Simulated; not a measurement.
## Meshes and cutoff for the phonons of NaCl (Pm-3m)

Wanted: convergence of the phonons of NaCl (Pm-3m) against cost.

Calculated with an electronic-structure code; DFT PBEsol, scalar-relativistic, plane waves, PAW; PAW set soft_1.

### Step 1. The structure

Symmetry: Pm-3m, No. 221, cubic system. The conventional cell has a = 3.447 Å, b = 3.447 Å, c = 3.447 Å, α = 90.00°, β = 90.00°, γ = 90.00°. Na has 8 Cl at 2.99 Å nearest. Cl has 8 Na at 2.99 Å nearest. Farther neighbours and most contacts between anions are not listed.

As a file:

```cif
data_structure
_symmetry_space_group_name_H-M 'Pm-3m'
_symmetry_Int_Tables_number 221
_cell_length_a 3.4473
_cell_length_b 3.4473
_cell_length_c 3.4473
_cell_angle_alpha 90.000
_cell_angle_beta 90.000
_cell_angle_gamma 90.000
_cell_volume 40.97
loop_
_atom_site_label
_atom_site_type_symbol
_atom_site_symmetry_multiplicity
_atom_site_Wyckoff_symbol
_atom_site_fract_x
_atom_site_fract_y
_atom_site_fract_z
_atom_site_occupancy
Na1 Na 1 a 0.00000 0.00000 0.00000 1
Cl1 Cl 1 b 0.50000 0.50000 0.50000 1
```

### Step 2. Tight relaxation

Phonons need a cell at rest on their own settings, so the relaxation is repeated with tight tolerances on forces and stress, using the mesh and the filling of the phonon run that follows.

input.yaml

```yaml
crystal:
  lattice:
    - [3.4472981023, 0.0, 0.0]
    - [0.0, 3.4472981023, 0.0]
    - [0.0, 0.0, 3.4472981023]
  atoms:
    - { symbol: Na, position: [0.0, 0.0, 0.0] }
    - { symbol: Cl, position: [0.5, 0.5, 0.5] }
kpoints:
  mp_grid: { grid: [8, 8, 8] }
hamiltonian:
  xc: pbesol
  pseudopotentials: { kind: paw, paw: { folder: soft_1 }, xc_functional: pbe }
scf:
  occupations: { method: fixed }
output:
  forces: true
  stress: true
  eigenvalues: true
  write_density: true
  write_potential: true
  elf: true
  volumetric_format: npy
relax:
  adjacent_minimum: "off"
  f_tol: 0.001
  max_steps: 60
  cell: { stress_tol: 0.01 }
```

Command:

```
> dft run input.yaml --threads 4 --pin off --max-ram 10240MiB --backend cpu --events-out ev --progress --plain --runs-dir out
```

Numbers of over 12 decimals in the logs are rounded to 6 here.

What it wrote:

```text
Engine: dft, aarch64-unknown-linux-gnu
Pseudopotentials: kind: paw
Pseudopotential: Na, paw, valence charge 9, recommended cutoff 420 eV (normal), soft_1/Na.paw
Pseudopotential: Cl, paw, valence charge 7, recommended cutoff 420 eV (normal), soft_1/Cl.paw
Functional definition: PBEsol
  exchange = pbesol_x
  correlation = pbesol_c
Crystal: 2 atoms, lattice volume = 40.967 Å³
[...]
--- Relaxed structure (1 steps of the walk, 1 accepted, 1 SCFs on fresh bases) ---
  F+E_penalty+E_count = -2540.01818887 eV   max|allowed force component| = 1.660e-30 eV/Å   (the final SCF, on the basis selected at the relaxed cell)
  cell:  # Å, volume = 40.9672 Å³
    - [3.4472981023, 0.0, 0.0]
    - [0.0, 3.4472981023, 0.0]
    - [0.0, 0.0, 3.4472981023]
  atoms:
    - { symbol: Na, position: [0.0, 0.0, 0.0] }
    - { symbol: Cl, position: [0.5, 0.5, 0.5] }
[key lines of the parts left out:]
SCF converged after 8 iterations
Free energy (F): -2540.018189 eV
Fermi energy:    2.651647 eV
P = ⅓ Tr σ = -0.0088 GPa (-0.088 kbar)
```

It took 0.82 s on 4 threads of Arm Neoverse V2, shared host; peak memory 0.39 GiB.

Little changed from the start: no atom moved by 0.005 Å and no cell edge by 0.1 %.

This step gave:

```
pressure           : -0.008770 GPa
gap on the k-mesh  : 3.996 eV
volume per atom    : 20.48 Å³
direct gap on mesh : 4.537 eV
```

Electrostatic potential energy in the ac plane at fractional y = 0.000, with atoms of Na within 0.2 Å of it. With pseudopotentials it is smooth inside the atoms' cores, unlike the true potential.

Ten even steps from '_' (-68 eV) to '@' (9 eV), each cell a mean:
```
____==%%@@@@@@@@@@@@@@##--__
::==**%%@@@@@@@@@@@@@@%%**--
####%%@@@@@@@@@@@@@@@@@@%%##
@@@@@@@@@@@@@@@@@@@@@@@@@@@@
@@@@@@@@@@@@@@@@@@@@@@@@@@@@
@@@@@@@@@@@@@@@@@@@@@@@@@@@@
@@@@@@@@@@@@@@@@@@@@@@@@@@@@
@@@@@@@@@@@@@@@@@@@@@@@@@@@@
@@@@@@@@@@@@@@@@@@@@@@@@@@@@
@@@@@@@@@@@@@@@@@@@@@@@@@@@@
##%%%%@@@@@@@@@@@@@@@@@@%%%%
--==##%%@@@@@@@@@@@@@@%%**==
__..==%%@@@@@@@@@@@@@@##==__
____--##@@@@@@@@@@@@@@##::__
```
Columns run along a (3.4 Å; values clipped at the 3rd and 97th percentile), rows up along c (3.4 Å). Atoms in or near the plane, at fractional coordinates: Na at (0.00, 0.00).

ELF in the ac plane at fractional y = 0.000, with atoms of Na within 0.2 Å of it. It is the smooth field of the valence electrons, not physical close to the nuclei.

Ten even steps from '0' (0.01) to '9' (0.58), each cell a mean:
```
68960000001797
99830000000499
87400000000147
21000000000001
00000000000000
00000000000000
00000000000000
00000000000000
00000000000000
10000000000000
75200000000036
99720000000489
78950000001798
47971000002896
```
Columns run along a (3.4 Å), rows up along c (3.4 Å). Atoms in or near the plane, at fractional coordinates: Na at (0.00, 0.00).

Valence density in the ac plane at fractional y = 0.000, with atoms of Na within 0.2 Å of it. It is the smooth field of the valence electrons, not physical close to the nuclei.

Values in e/Å³, 14 rows by 14 columns, each cell a mean:
```
17 11  3  0  0  0  0  0  0  0  0  1  4 12
 6  4  1  0  0  0  0  0  0  0  0  0  1  4
 1  1  0  0  0  0  0  0  0  0  0  0  0  1
 0  0  0  0  0  0  0  0  0  0  0  0  0  0
 0  0  0  0  0  0  0  0  0  0  0  0  0  0
 0  0  0  0  0  0  0  0  0  0  0  0  0  0
 0  0  0  0  0  0  0  0  0  0  0  0  0  0
 0  0  0  0  0  0  0  0  0  0  0  0  0  0
 0  0  0  0  0  0  0  0  0  0  0  0  0  0
 0  0  0  0  0  0  0  0  0  0  0  0  0  0
 1  0  0  0  0  0  0  0  0  0  0  0  0  0
 5  3  1  0  0  0  0  0  0  0  0  0  1  3
15  9  3  0  0  0  0  0  0  0  0  1  4 11
22 15  5  1  0  0  0  0  0  0  0  1  6 17
```
Columns run along a (3.4 Å), rows up along c (3.4 Å). Atoms in or near the plane, at fractional coordinates: Na at (0.00, 0.00).

The forces vanish by symmetry and the pressure is -0.009 GPa, within the tolerances set. The cell now holds 20.48 Å³/atom.

### Step 3. The dispersion

Stability and thermal properties need the whole zone. Linear response on a 4×4×4 q mesh gives force constants as far as a supercell of that size would, and the tensors from the zone-centre run are typed in so that the long-range dipole term is interpolated apart.

input.yaml, the sections that differ from step 2:

```yaml
output:
  eigenvalues: true
phonons:
  method: dfpt
  qmesh: [4, 4, 4]
  temperatures: { t_max: 1000, t_step: 50 }
  qpath:
    path:
      - [[0.0, 0.0, 0.0], [0.0, 0.5, 0.0], [0.5, 0.5, 0.0], [0.0, 0.0, 0.0], [0.5, 0.5, 0.5], [0.0, 0.5, 0.0]]
      - [[0.5, 0.5, 0.5], [0.5, 0.5, 0.0]]
    npoints: 10
  non_analytic_term:
    high_frequency_dielectric_tensor: [[2.7875, 0.0, 0.0], [0.0, 2.7875, 0.0], [0.0, 0.0, 2.7875]]
    born_effective_charges:
      - { species: Na, tensor: [[1.1779, 0.0, 0.0], [0.0, 1.1779, 0.0], [0.0, 0.0, 1.1779]] }
      - { species: Cl, tensor: [[-1.1779, 0.0, 0.0], [0.0, -1.1779, 0.0], [0.0, 0.0, -1.1779]] }
    source: "zone-centre run at this cell"
# crystal, kpoints, hamiltonian, scf: as in step 2
# relax: removed
```

What it wrote:

```text
[...]
Crystal: 2 atoms, lattice volume = 40.967 Å³
Basis set: ecut = 420 eV, 799 PW (Γ), exchange–correlation on 48×48×48 points (8 copies of the dense FFT grid, shifted against one another)
Bands: 12, of which v1, the nominal top of the filled ones, is band 8 counted from 1 (7 counted from 0)
Symmetry: 48 space group operations
k-points: 35 of 512
[...]
SCF iter   1: F=—  HF=-2540.995507 eV  |F-HF|=—  |Δ(HF+E_count)|=         —  Δρ=7.63e-2  dr2=2.03e0  ethr=3.10e-3  ⟨swp⟩=4.3  Hψ=2424  notcnv=0  defer=54
[...]
SCF iter   8: F=-2540.018189 eV  HF=-2540.018189 eV  |F-HF|=4.55e-13  |Δ(HF+E_count)|=   2.19e-9  Δρ=1.96e-7  dr2=7.58e-12  ethr=1.00e-12  ⟨swp⟩=7.5  Hψ=3158  notcnv=0
SCF 1 converged in 8 iterations: F = -2540.018189 eV  dr2 = 7.58e-12
[...]
NSCF: frozen V_eff on 35 k-points
[...]
DFPT response loops at q = (0, 0, 0) (fractional): preconditioner auto → none (the input reference at scf.mixing.eps_inf says where Resta's filter doesn't serve); β = 0.50; Broyden in place of MSR1
[...]
SCF converged after 8 iterations
Free energy (F): -2540.018189 eV
[...]
Internal energy: -2540.018189 eV  (E = F + TS)
E sigma→0 (E₀):  -2540.018189 eV
Fermi energy:    2.651645 eV
[...]
--- Band table (eV; the first three rows and the last of 35) ---
  k-point 0: bands = [... 4 lower, -10.8880, 2.1111, 2.1111, 2.1111, 6.6478, 10.9384, 10.9384, 18.2944]
  k-point 1: bands = [... 4 lower, -10.8318, 1.5692, 2.1467, 2.1467, 7.1162, 11.1125, 11.3269, 16.9528]
  k-point 2: bands = [... 4 lower, -10.6906, 0.5529, 2.2352, 2.2352, 8.0303, 11.6185, 11.9843, 15.6086]
  k-point 34: bands = [... 4 lower, -9.8604, 0.6223, 0.6223, 0.6223, 9.5761, 9.5761, 9.5761, 14.7057]
--- Phonons (Γ-DFPT): 2 representative perturbations + reference (Σ response iterations 6) ---
  ASR residual: 2.662e-4 → 0.000e0 eV/Å²; symmetrization residual: 2.712e-6 eV/Å²
  ASR residual per site (eV/Å²): 1.08e-4 2.66e-4
  Γ frequencies (cm⁻¹): 0.00 0.00 0.00 97.78 97.78 97.78
--- Phonons (arbitrary-q DFPT): 10 irreducible q on the 4×4×4 mesh ---
  q = [0.0000, 0.0000, 0.0000] (star 1, of the zone-centre solve; hermiticity 1.11e-5, symmetrization 5.50e-12): -0.00 0.00 0.00 97.78 97.78 97.78
  q = [0.0000, 0.0000, 0.2500] (star 6, 4 solved perturbations in 640 linear systems a pass and spin channel, the states on 200 of 512 k-point pairs; hermiticity 1.61e-6, symmetrization 5.44e-13): -16.16 -16.16 84.64 84.64 129.04 230.12
[...]
q = [0.0000, 0.2500, -0.5000] (star 12, 6 solved perturbations on 200 of 512 k-point pairs; hermiticity 4.39e-7, symmetrization 1.52e-8): -55.01 64.52 110.68 127.64 177.44 184.44
[...]
sum rule: each row above includes the acoustic sum rule's correction from the zone centre's row sums; it moved no ω² by more than (1.43 cm⁻¹)²
  mesh force constants: q→R imaginary residual 1.07e-19; ASR residual 2.662e-4 → 0.000e0 eV/Å²; symmetrization residual 2.220e-15 eV/Å²
  interpolated dispersion: 63 rows × 6 modes
  density of states and harmonic sums: on the 20×20×20 q-mesh, interpolated from the force constants of a 4×4×4 supercell (with the dipole–dipole term of supplied tensors)
  largest difference from the sums on the solved wave vectors: F 1.10e-1 eV, S 1.43e-4 and C_V 3.46e-5 eV/K
  zero-point energy: 0.043404 eV/cell   skipped modes (ω ≤ 0): 126, of them read as no rigid motion or as one in doubt: 123 (3.626e-1 modes/cell left out, lowest -73.49 cm⁻¹)   left out of the sums: 6.05e-2 of the cell's modes: C_V's classical limit lies that fraction below 3 k_B per atom; for a crystal, a wire or a layer, F and S can be off by more, and a phonons.interpolated_qmesh denser along its periods is the remedy for the sampling
```

Run time: 43 s. Hardware: 4 threads; peak memory 0.75 GiB.

Reading the cycles: dr2 is the Hartree energy of the density residual (eV), the measure of convergence; HF is the Harris–Foulkes estimate of the energy, which meets the free energy F at convergence.

Numbers from this step:

```
sum-rule residual before enforcement                    : 2.66e-4 eV/Å²
lowest frequency on the path                            : -73.49 cm⁻¹
point group                                             : m-3m
highest frequency on the path or at a solved wavevector : 230.3 cm⁻¹
highest optical mode at the zone centre (no LO-TO term) : 97.78 cm⁻¹
lowest optical zone-centre mode                         : 97.78 cm⁻¹
lowest mode on the q mesh (acoustic modes at Γ apart)   : -73.49 cm⁻¹
```

Frequencies (cm⁻¹) solved at each irreducible wavevector; negative means imaginary. Frequencies by wavevector, by row:

| q in reciprocal lattice units | star | mode 1 | mode 2 | mode 3 | mode 4 | mode 5 | mode 6 |
| --- | --- | --- | --- | --- | --- | --- | --- |
| 0 0 0 | 1 | 0 | 0 | 0 | 97.8 | 97.8 | 97.8 |
| 0 0 0.25 | 6 | -16.2 | -16.2 | 84.6 | 84.6 | 129 | 230.1 |
| 0 0 -0.5 | 3 | -28.9 | -28.9 | 70 | 70 | 193.6 | 219.7 |
| 0 0.25 0.25 | 12 | -37.6 | 74.3 | 110.1 | 121.9 | 138.2 | 196.1 |
| 0 0.25 -0.5 | 12 | -55 | 64.5 | 110.7 | 127.6 | 177.4 | 184.4 |
| 0 -0.5 -0.5 | 3 | -73.5 | 58.6 | 139.7 | 139.7 | 173.5 | 173.5 |
| 0.25 0.25 0.25 | 8 | 109.7 | 109.7 | 113.2 | 128.1 | 128.1 | 173.5 |
| 0.25 0.25 -0.5 | 12 | 109 | 110.1 | 115.3 | 121.2 | 158.9 | 176 |
| 0.25 -0.5 -0.5 | 6 | 108.1 | 108.7 | 140.4 | 140.4 | 166 | 166 |
| -0.5 -0.5 -0.5 | 1 | 141.3 | 141.3 | 141.3 | 157.3 | 157.3 | 157.3 |

Interpolated from a 4×4×4 q mesh, with the LO-TO term (at Γ the limit along the path; where Γ stands inside the path, tables give the limit on arrival). The phonon branches at the labelled points (cm⁻¹):

| point | branch 1 | branch 2 | branch 3 | branch 4 | branch 5 | branch 6 |
| --- | --- | --- | --- | --- | --- | --- |
| Γ | 0 | 0 | 0 | 98 | 98 | 229 |
| halfway | -16 | -16 | 85 | 85 | 129 | 230 |
| X | -29 | -29 | 70 | 70 | 194 | 220 |
| halfway | -55 | 64 | 111 | 128 | 177 | 184 |
| M | -74 | 59 | 140 | 140 | 174 | 174 |
| halfway | -38 | 74 | 110 | 122 | 138 | 196 |
| Γ | 0 | 0 | 0 | 98 | 98 | 229 |
| halfway | 110 | 110 | 113 | 128 | 128 | 174 |
| R | 141 | 141 | 141 | 157 | 157 | 157 |
| halfway | 109 | 110 | 115 | 121 | 159 | 176 |
| X | -29 | -29 | 70 | 70 | 194 | 220 |
| jump to R | 141 | 141 | 141 | 157 | 157 | 157 |
| halfway | 108 | 109 | 140 | 140 | 166 | 166 |
| M | -74 | 59 | 140 | 140 | 174 | 174 |

The phonon branches as a text plot (rows in cm⁻¹):

```
    224 |********               ****                     *
    211 |        *            **    *                   *
    199 |       ***          *       **                ***
    186 |      *  ***      **          *             ***
    173 |            ******             *          ***        ***
    161 |     *     **    *              ********** *     ****
    148 |    *      ***  ****              **    ***
    135 |             **** ***           ***********      *******
    123 |   *       **    *****        ****       ***      **
    110 |          *         ****   *** *           *        *
     97 |***       *          * ****   *             *
     85 |  ***    *           **     **               **      *
     72 |     ******       *** *     **               ****     *
     59 | *         *******     *   *                           *
     47 |                       *   *                  *      *
     34 |*                       * *
     21 |                        * *
      9 |        *                                      *
     -4 |***                    ***                     *
    -17 |   **                 *
    -29 |     ****            *                          *
    -42 |         *          *                                 *
    -55 |          *      ***
    -67 |           ******                                      *
         Γ      X      M          Γ            R        X|R     M
```

Symmetry leaves 10 wavevectors to solve. The lowest mode among them, the acoustic zeros apart, lies at q = (0, -0.5, -0.5) and is imaginary, 73.5i cm⁻¹, so the energy falls along it.

### Step 4. Another q mesh, q mesh 2×2×2

The q mesh is changed to 2×2×2, to see how far the force constants must reach.

input.yaml: that of step 3 with these lines changed.

```diff
@@ -19,3 +19,3 @@
   method: dfpt
-  qmesh: [4, 4, 4]
+  qmesh: [2, 2, 2]
   temperatures: { t_max: 1000, t_step: 50 }
```

What it wrote:

```text
[...]
Crystal: 2 atoms, lattice volume = 40.967 Å³
Basis set: ecut = 420 eV, 799 PW (Γ), exchange–correlation on 48×48×48 points (8 copies of the dense FFT grid, shifted against one another)
Bands: 12, of which v1, the nominal top of the filled ones, is band 8 counted from 1 (7 counted from 0)
Symmetry: 48 space group operations
k-points: 35 of 512
[...]
SCF iter   1: F=—  HF=-2540.995507 eV  |F-HF|=—  |Δ(HF+E_count)|=         —  Δρ=7.63e-2  dr2=2.03e0  ethr=3.10e-3  ⟨swp⟩=4.3  Hψ=2424  notcnv=0  defer=54
[...]
SCF iter   8: F=-2540.018189 eV  HF=-2540.018189 eV  |F-HF|=4.55e-13  |Δ(HF+E_count)|=   2.19e-9  Δρ=1.96e-7  dr2=7.58e-12  ethr=1.00e-12  ⟨swp⟩=7.5  Hψ=3158  notcnv=0
SCF 1 converged in 8 iterations: F = -2540.018189 eV  dr2 = 7.58e-12
[...]
SCF converged after 8 iterations
Free energy (F): -2540.018189 eV
[...]
Internal energy: -2540.018189 eV  (E = F + TS)
E sigma→0 (E₀):  -2540.018189 eV
Fermi energy:    2.651645 eV
[...]
--- Band table (eV; the first three rows and the last of 35) ---
  k-point 0: bands = [... 4 lower, -10.8880, 2.1111, 2.1111, 2.1111, 6.6478, 10.9384, 10.9384, 18.2944]
  k-point 1: bands = [... 4 lower, -10.8318, 1.5692, 2.1467, 2.1467, 7.1162, 11.1125, 11.3269, 16.9528]
  k-point 2: bands = [... 4 lower, -10.6906, 0.5529, 2.2352, 2.2352, 8.0303, 11.6185, 11.9843, 15.6086]
  k-point 34: bands = [... 4 lower, -9.8604, 0.6223, 0.6223, 0.6223, 9.5761, 9.5761, 9.5761, 14.7057]
[...]
ASR residual: 2.662e-4 → 0.000e0 eV/Å²; symmetrization residual: 2.712e-6 eV/Å²
  ASR residual per site (eV/Å²): 1.08e-4 2.66e-4
  Γ frequencies (cm⁻¹): 0.00 0.00 0.00 97.78 97.78 97.78
--- Phonons (arbitrary-q DFPT): 4 irreducible q on the 2×2×2 mesh ---
[...]
interpolated dispersion: 63 rows × 6 modes
[...]
```

Wall time 9 s (4 threads); peak memory 0.58 GiB; 33 s of CPU time.

This step gave:

```
highest frequency on the path or at a solved wavevector : 231.1 cm⁻¹
```

Frequencies (cm⁻¹) solved at each irreducible wavevector; negative means imaginary. Frequencies by wavevector, by row:

| q in reciprocal lattice units | star | mode 1 | mode 2 | mode 3 | mode 4 | mode 5 | mode 6 |
| --- | --- | --- | --- | --- | --- | --- | --- |
| 0 0 0 | 1 | 0 | 0 | 0 | 97.8 | 97.8 | 97.8 |
| 0 0 -0.5 | 3 | -28.9 | -28.9 | 70 | 70 | 193.6 | 219.7 |
| 0 -0.5 -0.5 | 3 | -73.5 | 58.6 | 139.7 | 139.7 | 173.5 | 173.5 |
| -0.5 -0.5 -0.5 | 1 | 141.3 | 141.3 | 141.3 | 157.3 | 157.3 | 157.3 |

Interpolated from a 2×2×2 q mesh, rough between the solved points, with the LO-TO term (at Γ the limit along the path; where Γ stands inside the path, tables give the limit on arrival). Phonon branches along the path, in cm⁻¹:

| point | branch 1 | branch 2 | branch 3 | branch 4 | branch 5 | branch 6 |
| --- | --- | --- | --- | --- | --- | --- |
| Γ | 0 | 0 | 0 | 98 | 98 | 229 |
| halfway | -21 | -21 | 85 | 85 | 125 | 231 |
| X | -29 | -29 | 70 | 70 | 194 | 220 |
| halfway | -56 | 64 | 113 | 122 | 183 | 183 |
| M | -74 | 59 | 140 | 140 | 174 | 174 |
| halfway | -41 | 75 | 111 | 122 | 136 | 199 |
| Γ | 0 | 0 | 0 | 98 | 98 | 229 |
| halfway | 104 | 104 | 120 | 124 | 124 | 174 |
| R | 141 | 141 | 141 | 157 | 157 | 157 |
| halfway | 103 | 106 | 116 | 118 | 162 | 174 |
| X | -29 | -29 | 70 | 70 | 194 | 220 |
| jump to R | 141 | 141 | 141 | 157 | 157 | 157 |
| halfway | 99 | 109 | 140 | 140 | 166 | 166 |
| M | -74 | 59 | 140 | 140 | 174 | 174 |

The phonon branches as a text plot (rows in cm⁻¹):

```
    225 |********               *****                    *
    212 |        *            **     **                **
    199 |       * **         *                           *
    187 |      * ***       **          *              ***
    174 |           *******             *          ***        ***
    161 |     *      **  **              **  ****** *     ****
    149 |    *       ** *****              **    ***      *
    136 |           **********           ***********      *******
    123 |   *       *      *****       *****      ***      **
    111 |                    *  *   ***            ***       *
     98 |***       *          * ****   **           ***      *
     85 |   **    *           **     ***             ***      *
     72 |  *  ******       *** *     **               ****     *
     60 |           *******     *   *                 *         *
     47 | *                     *   *                  *
     34 |                        * *                   *      *
     22 |*                       * *
      9 |
     -4 |**      *               **                     *
    -16 |  **                  **                       *
    -29 |    *****            *                          *
    -42 |         *          *
    -54 |          *      ***                                  *
    -67 |           ******                                      *
         Γ      X      M          Γ            R        X|R     M
```

On this path the spectrum ends at 231 cm⁻¹ (between Γ and X). A branch goes imaginary (drawn negative), down to -73.5 cm⁻¹ at M, so this structure is not a minimum of the harmonic energy.

(Part 1 of 4 ends here.)

[Logs are printed without paths, hosts, clocks, repeated set-up lines and the standing remarks that a program may print on its own settings, such as how far it seeks lower states.]

[Hosts, paths, dates, database ids (printed as entryN), source tags and the programs' standing remarks are cut or masked in the printed files.]
